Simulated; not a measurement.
**Quasi-harmonic thermodynamics of SnSe2 (P-3m1)**

It takes space group P-3m1 (No. 164, trigonal). The conventional cell has a = 3.800 Å, b = 3.800 Å, c = 5.893 Å, α = 90.00°, β = 90.00°, γ = 120.00°. Sn has 6 Se at 2.70 Å nearest. Se has 3 Sn at 2.70 Å nearest. Farther neighbours and most contacts between anions are not listed.

```
Sn Se
1.0
     3.79964    0.00000    0.00000
    -1.89982    3.29059    0.00000
     0.00000    0.00000    5.89270
Sn Se
1 2
Direct
  0.00000 0.00000 0.00000
  0.33333 0.66667 0.26757
  0.66667 0.33333 0.73243
```

| Property | Result |
| --- | --- |
| method | DFT LDA, scalar-relativistic, plane waves, PAW; PAW set soft_1 |
| program | unnamed code |
| settings of one run | cutoff 487.2 eV, 12×12×6 k-mesh, Gaussian occupations, smearing width 0.01 eV, search for lower states off, highest temperature 800 K, 3×3×2 q-mesh, PAW set soft 1 |
| cost | 5 runs, 4.1 min in all on 1 × NVIDIA GB200 with 18 threads of Arm Neoverse V2, shared host (the runs of this entry) |
| notes | The program’s warnings: phonon interpolation lacks quadrupole term and thermal expansion settings. |
| settings of these figures | LDA, 487.2 eV, k 12×12×6, q 3×3×2 |
| volume expansion coefficient at 298 K | 26.81 1e-6/K |
| C_P at 298 K | 24.12 J/mol-atom/K |
| entropy at 298 K | 39.79 J/mol-atom/K |
| isothermal bulk modulus at 298 K | 29.55 GPa |
| Grüneisen parameter at 298 K | 0.4918 |
| volume at 298 K | 24.77 Å³/atom |
| principal linear expansion coefficients at 298 K | 6.662, 10.08, 10.08 1e-6/K |

Near room temperature SnSe2 expands by 26.8 × 10⁻⁶/K in volume by LDA, with C_P = 24.1 J/(mol K) per mole of atoms and B_T = 29.5 GPa. The expansion is anisotropic: the principal values at 298 K run from 6.66 to 10.1 × 10⁻⁶/K.

## ZrB2 (P6/mmm): thermal expansion from first principles

It takes space group P6/mmm (No. 191, hexagonal). The conventional cell has a = 3.133 Å, b = 3.133 Å, c = 3.490 Å, α = 90.00°, β = 90.00°, γ = 120.00°. Nearest to Zr lie 12 B at 2.51 Å. Nearest to B lie 3 B at 1.81 Å and 6 Zr at 2.51 Å. Farther neighbours are not listed.

- method: DFT LDA, scalar-relativistic, plane waves, PAW; PAW set soft_1
- program: unnamed code
- settings of one run: cutoff 487.2 eV, 15×15×12 k-mesh, Methfessel-Paxton occupations, smearing width 0.2 eV, search for lower states off, highest temperature 1200 K, 3×3×4 q-mesh, PAW set soft 1
- cost: 5 runs, 3 min in all on 1 × NVIDIA GB200 with 18 threads of Arm Neoverse V2, shared host (the runs of this entry)
- notes: The program’s warnings: phonon interpolation lacks quadrupole term and thermal expansion settings. C_P at room temperature is 64 % of the classical 3R an atom, so the stiffest modes are still partly frozen out. In this metal the study includes the electrons’ free energy, which adds a term that grows with temperature, so the heat capacities need not level off at 3R.
- settings of these figures: LDA, 487.2 eV, k 15×15×12, q 3×3×4
- volume expansion coefficient at 298 K: 14.12 1e-6/K
- C_P at 298 K: 16.00 J/mol-atom/K
- entropy at 298 K: 11.81 J/mol-atom/K
- isothermal bulk modulus at 298 K: 252.8 GPa
- Grüneisen parameter at 298 K: 1.348
- volume at 298 K: 9.981 Å³/atom
- principal linear expansion coefficients at 298 K: 4.204, 4.204, 5.707 1e-6/K

Near room temperature ZrB2 expands by 14.1 × 10⁻⁶/K in volume by LDA, with C_P = 16.0 J/(mol K) per mole of atoms and B_T = 253 GPa. The q-mesh is coarse, and the expansion can converge slowly with it.

## ZrS2 (P-3m1): thermal expansion from first principles

Symmetry: P-3m1, No. 164, trigonal system. The conventional cell has a = 3.595 Å, b = 3.595 Å, c = 5.653 Å, α = 90.00°, β = 90.00°, γ = 120.00°. Nearest to Zr lie 6 S at 2.53 Å. S has 3 Zr at 2.53 Å nearest. Farther neighbours and most contacts between anions are not listed.

- method: DFT LDA, scalar-relativistic, plane waves, PAW; PAW set soft_1
- program: unnamed code
- settings of one run: cutoff 487.2 eV, 12×12×6 k-mesh, fixed occupations, search for lower states off, highest temperature 800 K, 3×3×2 q-mesh, PAW set soft 1
- cost: 5 runs, 2.5 min in all on 1 × NVIDIA GB200 with 18 threads of Arm Neoverse V2, shared host (the runs of this entry)
- notes: The program’s warnings: phonon interpolation lacks quadrupole term and thermal expansion settings.
- settings of these figures: LDA, 487.2 eV, k 12×12×6, q 3×3×2
- volume expansion coefficient at 298 K: 41.28 1e-6/K
- C_P at 298 K: 22.75 J/mol-atom/K
- entropy at 298 K: 28.33 J/mol-atom/K
- isothermal bulk modulus at 298 K: 31.26 GPa
- Grüneisen parameter at 298 K: 0.7373
- volume at 298 K: 21.39 Å³/atom
- principal linear expansion coefficients at 298 K: 11.22, 11.22, 18.85 1e-6/K

Near room temperature ZrS2 expands by 41.3 × 10⁻⁶/K in volume by LDA, with C_P = 22.7 J/(mol K) per mole of atoms and B_T = 31.3 GPa. The expansion is anisotropic: the principal values at 298 K run from 11.2 to 18.9 × 10⁻⁶/K.

### How SnSe2 (P-3m1) expands on warming

It takes space group P-3m1 (No. 164, trigonal). The conventional cell has a = 3.818 Å, b = 3.818 Å, c = 6.156 Å, α = 90.00°, β = 90.00°, γ = 120.00°. Nearest to Sn lie 6 Se at 2.72 Å. Nearest to Se lie 3 Sn at 2.72 Å. Farther neighbours and most contacts between anions are not listed.

```xyz
3
Lattice="3.8175 0.0000 0.0000 -1.9088 3.3061 0.0000 0.0000 0.0000 6.1557" Properties=species:S:1:pos:R:3 pbc="T T T"
Sn    0.0000    0.0000    0.0000
Se    0.0000    2.2041    1.5866
Se    1.9088    1.1020    4.5691
```

| Item | Value |
| --- | --- |
| method | DFT PBEsol, scalar-relativistic, plane waves, PAW; PAW set soft_1 |
| program | unnamed code |
| settings of one run | cutoff 487.2 eV, 12×12×6 k-mesh, fixed occupations, search for lower states off, highest temperature 800 K, 3×3×2 q-mesh, PAW set soft 1 |
| cost | 5 runs, 3.7 min in all on 1 × NVIDIA GB200 with 18 threads of Arm Neoverse V2, shared host (the runs of this entry) |
| notes | The program’s warnings: phonon interpolation lacks quadrupole term and thermal expansion settings. |
| settings of these figures | PBEsol, 487.2 eV, k 12×12×6, q 3×3×2 |
| volume expansion coefficient at 298 K | 37.01 1e-6/K |
| C_P at 298 K | 23.73 J/mol-atom/K |
| entropy at 298 K | 38.66 J/mol-atom/K |
| isothermal bulk modulus at 298 K | 15.83 GPa |
| Grüneisen parameter at 298 K | 0.3911 |
| volume at 298 K | 26.19 Å³/atom |
| principal linear expansion coefficients at 298 K | 9.457, 9.457, 18.09 1e-6/K |

Near room temperature SnSe2 expands by 37.0 × 10⁻⁶/K in volume by PBEsol, with C_P = 23.7 J/(mol K) per mole of atoms and B_T = 15.8 GPa. The expansion is anisotropic: the principal values at 298 K run from 9.46 to 18.1 × 10⁻⁶/K.

[Logs are printed without paths, hosts, clocks, repeated set-up lines and the standing remarks that a program may print on its own settings, such as how far it seeks lower states.]

[Hosts, paths, dates, database ids (printed as entryN), source tags and the programs' standing remarks are cut or masked in the printed files.]

[A step with changed settings may run another functional than the one named; its input shows which.]
